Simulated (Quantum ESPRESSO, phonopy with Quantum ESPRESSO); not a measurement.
# AlAs (F-43m): phonons against volume, part 7 of 8

Which modes of AlAs drive its thermal expansion?

What experiment has found for this phase:
- heat capacity C_P per formula unit 45.8 J/mol/K and bulk modulus 77 GPa near room temperature (given in “High-Throughput Prediction of Finite-Temperature Properties using the Quasi-Harmonic Approximation”, 2016, arXiv:1603.06924)

Quantum ESPRESSO 7.5; DFT PBE, scalar-relativistic, plane waves, GBRV ultrasoft pseudopotentials.

So far. Step 13 (Self-consistent run, V/V0 0.985): The run ends at a pressure of 1.06 GPa. Step 14 (Born charges and dielectric tensor): The Born charges sum to zero within 0.075 e; the rest is removed before use. Acoustic frequencies in this log differ from zero by the error of the sum rule, which ph.x does not impose.

### 15. A displaced supercell

One atom (for the harmonic constants) or a pair of atoms (for the cubic ones) is moved by a few hundredths of an ångström; the forces on all atoms give a column of force constants. The threshold is tight because the forces are small.

System of this step: AlAs. The cell holds 54 atoms: 27 Al and 27 As. Its edges and angles: a = 12.102 Å, b = 12.102 Å, c = 12.102 Å, α = 60.0°, β = 60.0°, γ = 60.0°. It derives from AlAs, repeated 3×3×3.

Input file disp-00001.in:

```
&control
   calculation = 'scf'
   prefix = 'x'
   outdir = './tmp'
   pseudo_dir = './pseudo'
   tprnfor = .true.
   disk_io = 'none'
/
&system
   ibrav = 0
   nat = 54
   ntyp = 2
   ecutwfc = 40.0
   ecutrho = 240.0
   occupations = 'fixed'
   nbnd = 110
/
&electrons
   conv_thr = 1.0d-11
   mixing_beta = 0.7
   electron_maxstep = 100
/
ATOMIC_SPECIES
 Al     26.9815  Al.upf
 As     74.9216  As.upf
CELL_PARAMETERS angstrom
     0.000000000    8.557148567    8.557148567
     8.557148567    0.000000000    8.557148567
     8.557148567    8.557148567    0.000000000
ATOMIC_POSITIONS crystal
 Al     0.001652669   0.000000000   0.000000000
 Al     0.333333333   0.000000000   0.000000000
 Al     0.666666667   0.000000000   0.000000000
 Al     0.000000000   0.333333333   0.000000000
 Al     0.333333333   0.333333333   0.000000000
 Al     0.666666667   0.333333333   0.000000000
 Al     0.000000000   0.666666667   0.000000000
 Al     0.333333333   0.666666667   0.000000000
 Al     0.666666667   0.666666667   0.000000000
 Al     0.000000000   0.000000000   0.333333333
 Al     0.333333333   0.000000000   0.333333333
 Al     0.666666667   0.000000000   0.333333333
 Al     0.000000000   0.333333333   0.333333333
 Al     0.333333333   0.333333333   0.333333333
 Al     0.666666667   0.333333333   0.333333333
 Al     0.000000000   0.666666667   0.333333333
 Al     0.333333333   0.666666667   0.333333333
 Al     0.666666667   0.666666667   0.333333333
 Al     0.000000000   0.000000000   0.666666667
 Al     0.333333333   0.000000000   0.666666667
 Al     0.666666667   0.000000000   0.666666667
 Al     0.000000000   0.333333333   0.666666667
 Al     0.333333333   0.333333333   0.666666667
 Al     0.666666667   0.333333333   0.666666667
 Al     0.000000000   0.666666667   0.666666667
 Al     0.333333333   0.666666667   0.666666667
 Al     0.666666667   0.666666667   0.666666667
 As     0.083333333   0.083333333   0.083333333
 As     0.416666667   0.083333333   0.083333333
 As     0.750000000   0.083333333   0.083333333
 As     0.083333333   0.416666667   0.083333333
 As     0.416666667   0.416666667   0.083333333
 As     0.750000000   0.416666667   0.083333333
 As     0.083333333   0.750000000   0.083333333
 As     0.416666667   0.750000000   0.083333333
 As     0.750000000   0.750000000   0.083333333
 As     0.083333333   0.083333333   0.416666667
 As     0.416666667   0.083333333   0.416666667
 As     0.750000000   0.083333333   0.416666667
 As     0.083333333   0.416666667   0.416666667
 As     0.416666667   0.416666667   0.416666667
 As     0.750000000   0.416666667   0.416666667
 As     0.083333333   0.750000000   0.416666667
 As     0.416666667   0.750000000   0.416666667
 As     0.750000000   0.750000000   0.416666667
 As     0.083333333   0.083333333   0.750000000
 As     0.416666667   0.083333333   0.750000000
 As     0.750000000   0.083333333   0.750000000
 As     0.083333333   0.416666667   0.750000000
 As     0.416666667   0.416666667   0.750000000
 As     0.750000000   0.416666667   0.750000000
 As     0.083333333   0.750000000   0.750000000
 As     0.416666667   0.750000000   0.750000000
 As     0.750000000   0.750000000   0.750000000
K_POINTS automatic
 2 2 2 0 0 0
```

On the command line:

```
OMP_NUM_THREADS=1 mpirun -n 2 pw.x -nk 2 -in disp-00001.in > disp-00001.out
```

What it wrote:

```text
[banner, memory and clock lines left out]
Program PWSCF v.7.5

     Message from routine setup:
     using ibrav=0 with symmetry is DISCOURAGED, use correct ibrav instead

     G-vector sticks info

     bravais-lattice index     =            0
     lattice parameter (alat)  =      22.8688  a.u.
     unit-cell volume          =    8456.9510 (a.u.)^3
     number of atoms/cell      =           54
     number of atomic types    =            2
     number of electrons       =       216.00
[...]
atom    1 type  1   force =    -0.00019078   -0.00528853   -0.00528853
     atom    2 type  1   force =    -0.00014239    0.00032260    0.00032260
     atom    3 type  1   force =     0.00014669    0.00031773    0.00031773
[...]
atom   53 type  2   force =     0.00002356    0.00001139    0.00001139
     atom   54 type  2   force =     0.00000004   -0.00001124   -0.00001124

     Total force =     0.009206     Total SCF correction =     0.000002
     Message from routine punch:
     Nothing written, as per user request (disk_io='none')
[key lines of the parts left out:]
!    total energy              =   -1270.35935053 Ry
convergence has been achieved in  18 iterations
```

Run time: 17 min. Hardware: 2 MPI ranks of Intel Xeon 6975P-C (Granite Rapids), shared host.

### 16. Lattice dynamics at this volume, V/V0 0.985

This step: DFT PBE, scalar-relativistic, plane waves, GBRV ultrasoft pseudopotentials (phonopy with Quantum ESPRESSO 4.10.0 / 7.5).

It took 17 min on 4 threads; 66 min of CPU time.

Phonopy, LO-TO term from ph.x's tensors. Phonon branches along the path, in cm⁻¹:

```tsv
point	branch 1	branch 2	branch 3	branch 4	branch 5	branch 6
Γ	0	0	0	353	353	387
halfway	80	80	146	337	337	387
X	96	96	214	314	314	376
halfway	96	107	209	315	316	371
U	96	130	198	318	322	358
jump to K	96	130	198	318	322	358
halfway	65	98	153	344	345	368
Γ	0	0	0	353	353	387
halfway	57	57	144	346	346	378
L	74	74	209	337	337	355
halfway	91	118	198	326	341	344
W	116	122	194	316	339	340
halfway	106	108	205	315	320	365
X	96	96	214	314	314	376
```

The phonon branches as a text plot (rows in cm⁻¹):

```
    380 |**************          ************                  **
    364 |              ****     *            ****            **
    348 |*****             ********************* ************
    331 |     ****         ***                  *******   ***
    315 |         *********                            **********
    299 |
    283 |
    267 |
    251 |
    234 |
    218 |            **                                        **
    202 |         ***  ****                     ********   ****
    186 |                  ***                 *        ***
    170 |       **            **             **
    154 |                       *
    137 |     **          ****              *
    121 |    *           *    ** **        *          *******
    105 |             ***       *                    * ***   ***
     89 |       **************     **               ***         *
     73 |  *****              *****      **  ********
     57 |                        ****       *
     40 | ***                      ***  *  *
     24 | *                          *  ***
      8 |*                            **
         Γ           X  U|K            Γ         L        W     X
```

No mode is imaginary beyond numerical noise along the path. The highest zone-centre mode (no LO–TO term) moved by +1.8 % for a volume change of -1.5 %.

The time given is that of the 2 pw.x runs on displaced cells behind this step.

### 17. Self-consistent run, V/V0 1.03

A tight ground state at this cell gives the energy of this member; its pressure is the stress at this cutoff, which can carry an offset from the finite basis.

This step: DFT PBE, scalar-relativistic, plane waves, GBRV ultrasoft pseudopotentials (Quantum ESPRESSO 7.5).

System of this step: AlAs. The structure is cubic, space group F-43m (No. 216). Conventional cell: a = 5.790 Å, b = 5.790 Å, c = 5.790 Å, α = 90.00°, β = 90.00°, γ = 90.00°. Al has 4 As at 2.51 Å nearest. Nearest to As lie 4 Al at 2.51 Å. Farther neighbours are not listed.

Input file scf.in:

```
&control
   calculation = 'scf'
   prefix = 'x'
   outdir = './tmp'
   pseudo_dir = './pseudo'
   tprnfor = .true.
   tstress = .true.
/
&system
   ibrav = 0
   nat = 2
   ntyp = 2
   ecutwfc = 40.0
   ecutrho = 240.0
   occupations = 'fixed'
   nbnd = 6
/
&electrons
   conv_thr = 1.0d-12
   mixing_beta = 0.7
   electron_maxstep = 100
/
ATOMIC_SPECIES
 Al     26.9815  Al.upf
 As     74.9216  As.upf
CELL_PARAMETERS angstrom
     0.000000000    2.895174970    2.895174970
     2.895174970    0.000000000    2.895174970
     2.895174970    2.895174970    0.000000000
ATOMIC_POSITIONS crystal
 Al     0.000000000   0.000000000   0.000000000
 As     0.250000000   0.250000000   0.250000000
K_POINTS automatic
 8 8 8 0 0 0
```

On the command line:

```
OMP_NUM_THREADS=1 mpirun -n 4 pw.x -nk 4 -in scf.in > scf.out
```

What it wrote:

```text
[banner, memory and clock lines left out]
Program PWSCF v.7.5

     Message from routine setup:
     using ibrav=0 with symmetry is DISCOURAGED, use correct ibrav instead

     G-vector sticks info

     bravais-lattice index     =            0
     lattice parameter (alat)  =       7.7373  a.u.
     unit-cell volume          =     327.5300 (a.u.)^3
     number of atoms/cell      =            2
     number of atomic types    =            2
     number of electrons       =         8.00
[...]
atom    2 type  2   force =     0.00000000    0.00000000    0.00000000

     Total force =     0.000000     Total SCF correction =     0.000000

     Computing stress (Cartesian axis) and pressure

          total   stress  (Ry/bohr**3)                   (kbar)     P=      -18.60
[...]
-0.00000000  -0.00012645  -0.00000000           -0.00      -18.60       -0.00
  -0.00000000  -0.00000000  -0.00012645           -0.00       -0.00      -18.60

     XML data file, charge density, pseudopotentials, collected wavefunctions
[key lines of the parts left out:]
!    total energy              =     -47.05069119 Ry
convergence has been achieved in  13 iterations
```

It took 3.2 s on 4 MPI ranks; 11 s of CPU time.

The run ends at a pressure of -1.86 GPa.

### 18. Zone-centre response

In a polar crystal the Born charges and ε∞ give the long-range dipole term that a finite supercell misses. They are those of this k-mesh and were not tested on a denser one; where the gap is small they converge slowly, and the LO modes with them.

Input file ph.in:

```
phonons
&inputph
   prefix = 'x'
   outdir = './tmp'
   fildyn = 'x.dyn'
   tr2_ph = 1.0d-18
   epsil = .true.
/
0.000000000 0.000000000 0.000000000
```

scf.in is that of step 17.

On the command line:

```
OMP_NUM_THREADS=1 mpirun -n 4 ph.x -nk 4 -in ph.in > ph.out
```

What it wrote:

```text
[banner, memory and clock lines left out]
Program PHONON v.7.5

     ./tmp/x.save/

     IMPORTANT: XC functional enforced from input :
     Exchange-correlation= PBE
                           (   1   4   3   4   0   0   0)
     Any further DFT definition will be discarded
     Please, verify this is what you really want

     G-vector sticks info

     Reading collected, re-writing distributed wavefunctions in ./tmp/

     Number and degeneracy of irreps per q-point
       N         xq(1)         xq(2)         xq(3)   N irreps
[...]
freq (    1) =      -0.047072 [THz] =      -1.570159 [cm-1]
     freq (    2) =      -0.047072 [THz] =      -1.570159 [cm-1]
     freq (    3) =      -0.047072 [THz] =      -1.570159 [cm-1]
     freq (    4) =      10.040109 [THz] =     334.902002 [cm-1]
     freq (    5) =      10.040109 [THz] =     334.902002 [cm-1]
     freq (    6) =      10.040109 [THz] =     334.902002 [cm-1]
 **************************************************************************

     Mode symmetry, T_d (-43m)  point group:

     freq (   1-   3) =         -1.6  [cm-1]   --> T_2  G_15 P_4   I+R
     freq (   4-   6) =        334.9  [cm-1]   --> T_2  G_15 P_4   I+R
```

The job ended after 21 s (4 MPI ranks; 84 s of CPU time).

ε∞:

```
10.48  0.00  0.00
 0.00 10.48  0.00
 0.00  0.00 10.48
```

The Born charges sum to zero within 0.081 e; the rest is removed before use. Acoustic frequencies in this log differ from zero by the error of the sum rule, which ph.x does not impose.

### 19. Forces on a displaced cell

One atom (for the harmonic constants) or a pair of atoms (for the cubic ones) is moved by a few hundredths of an ångström; the forces on all atoms give a column of force constants. The threshold is tight because the forces are small.

System of this step: AlAs. The cell holds 54 atoms: 27 Al and 27 As. Its edges and angles: a = 12.283 Å, b = 12.283 Å, c = 12.283 Å, α = 60.0°, β = 60.0°, γ = 60.0°. It derives from AlAs, repeated 3×3×3.

Edit disp-00001.in of step 15 so:

```diff
@@ -26,7 +26,7 @@
 CELL_PARAMETERS angstrom
-     0.000000000    8.557148567    8.557148567
-     8.557148567    0.000000000    8.557148567
-     8.557148567    8.557148567    0.000000000
+     0.000000000    8.685524911    8.685524911
+     8.685524911    0.000000000    8.685524911
+     8.685524911    8.685524911    0.000000000
 ATOMIC_POSITIONS crystal
- Al     0.001652669   0.000000000   0.000000000
+ Al     0.001628242   0.000000000   0.000000000
  Al     0.333333333   0.000000000   0.000000000
```

On the command line:

```
OMP_NUM_THREADS=1 mpirun -n 2 pw.x -nk 2 -in disp-00001.in > disp-00001.out
```

What it wrote:

```text
[banner, memory and clock lines left out]
Program PWSCF v.7.5

     Message from routine setup:
     using ibrav=0 with symmetry is DISCOURAGED, use correct ibrav instead

     G-vector sticks info

     bravais-lattice index     =            0
     lattice parameter (alat)  =      23.2119  a.u.
     unit-cell volume          =    8843.3091 (a.u.)^3
     number of atoms/cell      =           54
     number of atomic types    =            2
     number of electrons       =       216.00
[...]
atom    1 type  1   force =    -0.00016546   -0.00472754   -0.00472754
     atom    2 type  1   force =    -0.00014349    0.00030513    0.00030513
     atom    3 type  1   force =     0.00014771    0.00030063    0.00030063
[...]
atom   53 type  2   force =     0.00002297    0.00001213    0.00001213
     atom   54 type  2   force =     0.00000006   -0.00001073   -0.00001073

     Total force =     0.008163     Total SCF correction =     0.000004
     Message from routine punch:
     Nothing written, as per user request (disk_io='none')
[key lines of the parts left out:]
!    total energy              =   -1270.34789352 Ry
convergence has been achieved in  20 iterations
```

Elapsed: 19 min, on 2 MPI ranks.

### 20. Phonons, V/V0 1.03

This step: DFT PBE, scalar-relativistic, plane waves, GBRV ultrasoft pseudopotentials (phonopy with Quantum ESPRESSO 4.10.0 / 7.5).

Elapsed: 20 min, on 4 threads; 77 min of CPU time.

No mode is imaginary beyond numerical noise along the path. The highest zone-centre mode (no LO–TO term) moved by -3.4 % for a volume change of +3.0 %.

The time given is that of the 2 pw.x runs on displaced cells behind this step.

### 21. Self-consistent run, V/V0 0.97

A tight ground state at this cell gives the energy of this member; its pressure is the stress at this cutoff, which can carry an offset from the finite basis.

This step: DFT PBE, scalar-relativistic, plane waves, GBRV ultrasoft pseudopotentials (Quantum ESPRESSO 7.5).

System of this step: AlAs. Symmetry: F-43m, No. 216, cubic system. The conventional cell has a = 5.676 Å, b = 5.676 Å, c = 5.676 Å, α = 90.00°, β = 90.00°, γ = 90.00°. Al has 4 As at 2.46 Å nearest. As has 4 Al at 2.46 Å nearest. Farther neighbours are not listed.

Edit scf.in of step 18 so:

```diff
@@ -26,5 +26,5 @@
 CELL_PARAMETERS angstrom
-     0.000000000    2.895174970    2.895174970
-     2.895174970    0.000000000    2.895174970
-     2.895174970    2.895174970    0.000000000
+     0.000000000    2.837829629    2.837829629
+     2.837829629    0.000000000    2.837829629
+     2.837829629    2.837829629    0.000000000
 ATOMIC_POSITIONS crystal
```

On the command line:

```
OMP_NUM_THREADS=1 mpirun -n 4 pw.x -nk 4 -in scf.in > scf.out
```

What it wrote:

```text
[banner, memory and clock lines left out]
Program PWSCF v.7.5

     Message from routine setup:
     using ibrav=0 with symmetry is DISCOURAGED, use correct ibrav instead

     G-vector sticks info

     bravais-lattice index     =            0
     lattice parameter (alat)  =       7.5840  a.u.
     unit-cell volume          =     308.4506 (a.u.)^3
     number of atoms/cell      =            2
     number of atomic types    =            2
     number of electrons       =         8.00
[...]
atom    2 type  2   force =     0.00000000   -0.00000000    0.00000000

     Total force =     0.000000     Total SCF correction =     0.000000

     Computing stress (Cartesian axis) and pressure

          total   stress  (Ry/bohr**3)                   (kbar)     P=       21.93
[...]
0.00000000   0.00014905   0.00000000            0.00       21.93        0.00
   0.00000000   0.00000000   0.00014905            0.00        0.00       21.93

     XML data file, charge density, pseudopotentials, collected wavefunctions
[key lines of the parts left out:]
!    total energy              =     -47.05059541 Ry
convergence has been achieved in  11 iterations
```

Run time: 3 s. Hardware: 4 MPI ranks.

The run ends at a pressure of 2.19 GPa.

### 22. Born charges and dielectric tensor

In a polar crystal the Born charges and ε∞ give the long-range dipole term that a finite supercell misses. They are those of this k-mesh and were not tested on a denser one; where the gap is small they converge slowly, and the LO modes with them.

ph.in is that of step 18.

scf.in is that of step 21.

On the command line:

```
OMP_NUM_THREADS=1 mpirun -n 4 ph.x -nk 4 -in ph.in > ph.out
```

What it wrote:

```text
[banner, memory and clock lines left out]
Program PHONON v.7.5

     ./tmp/x.save/

     IMPORTANT: XC functional enforced from input :
     Exchange-correlation= PBE
                           (   1   4   3   4   0   0   0)
     Any further DFT definition will be discarded
     Please, verify this is what you really want

     G-vector sticks info

     Reading collected, re-writing distributed wavefunctions in ./tmp/

     Number and degeneracy of irreps per q-point
       N         xq(1)         xq(2)         xq(3)   N irreps
[...]
freq (    1) =      -0.115969 [THz] =      -3.868301 [cm-1]
     freq (    2) =      -0.115969 [THz] =      -3.868301 [cm-1]
     freq (    3) =      -0.115969 [THz] =      -3.868301 [cm-1]
     freq (    4) =      10.759805 [THz] =     358.908478 [cm-1]
     freq (    5) =      10.759805 [THz] =     358.908478 [cm-1]
     freq (    6) =      10.759805 [THz] =     358.908478 [cm-1]
 **************************************************************************

     Mode symmetry, T_d (-43m)  point group:

     freq (   1-   3) =         -3.9  [cm-1]   --> T_2  G_15 P_4   I+R
     freq (   4-   6) =        358.9  [cm-1]   --> T_2  G_15 P_4   I+R
```

The job ended after 20 s (4 MPI ranks; 79 s of CPU time).

The Born charges sum to zero within 0.074 e; the rest is removed before use. Acoustic frequencies in this log differ from zero by the error of the sum rule, which ph.x does not impose.

### 23. A displaced supercell

One atom (for the harmonic constants) or a pair of atoms (for the cubic ones) is moved by a few hundredths of an ångström; the forces on all atoms give a column of force constants. The threshold is tight because the forces are small.

System of this step: AlAs. The cell holds 54 atoms: 27 Al and 27 As. Cell: a = 12.040 Å, b = 12.040 Å, c = 12.040 Å, α = 60.0°, β = 60.0°, γ = 60.0°. It derives from AlAs, repeated 3×3×3.

Edit disp-00001.in of step 19 so:

```diff
@@ -26,7 +26,7 @@
 CELL_PARAMETERS angstrom
-     0.000000000    8.685524911    8.685524911
-     8.685524911    0.000000000    8.685524911
-     8.685524911    8.685524911    0.000000000
+     0.000000000    8.513488886    8.513488886
+     8.513488886    0.000000000    8.513488886
+     8.513488886    8.513488886    0.000000000
 ATOMIC_POSITIONS crystal
- Al     0.001628242   0.000000000   0.000000000
+ Al     0.001661145   0.000000000   0.000000000
  Al     0.333333333   0.000000000   0.000000000
```

On the command line:

```
OMP_NUM_THREADS=1 mpirun -n 2 pw.x -nk 2 -in disp-00001.in > disp-00001.out
```

What it wrote:

```text
[banner, memory and clock lines left out]
Program PWSCF v.7.5

     Message from routine setup:
     using ibrav=0 with symmetry is DISCOURAGED, use correct ibrav instead

     G-vector sticks info

     bravais-lattice index     =            0
     lattice parameter (alat)  =      22.7521  a.u.
     unit-cell volume          =    8328.1649 (a.u.)^3
     number of atoms/cell      =           54
     number of atomic types    =            2
     number of electrons       =       216.00
[...]
atom    1 type  1   force =    -0.00020037   -0.00549235   -0.00549235
     atom    2 type  1   force =    -0.00014207    0.00032863    0.00032863
     atom    3 type  1   force =     0.00014623    0.00032367    0.00032367
[...]
atom   53 type  2   force =     0.00002385    0.00001123    0.00001123
     atom   54 type  2   force =     0.00000002   -0.00001144   -0.00001144

     Total force =     0.009590     Total SCF correction =     0.000001
     Message from routine punch:
     Nothing written, as per user request (disk_io='none')
[key lines of the parts left out:]
!    total energy              =   -1270.34490298 Ry
convergence has been achieved in  18 iterations
```

Run time: 16 min. Hardware: 2 MPI ranks.

[end of part 7 of 8]

[Logs are printed without paths, hosts, clocks, repeated set-up lines and the standing remarks that a program may print on its own settings, such as how far it seeks lower states.]

[Hosts, paths, dates, database ids (printed as entryN), source tags and the programs' standing remarks are cut or masked in the printed files.]

[A step with changed settings may run another functional than the one named; its input shows which.]

[Of the runs on displaced cells, only some may be shown.]
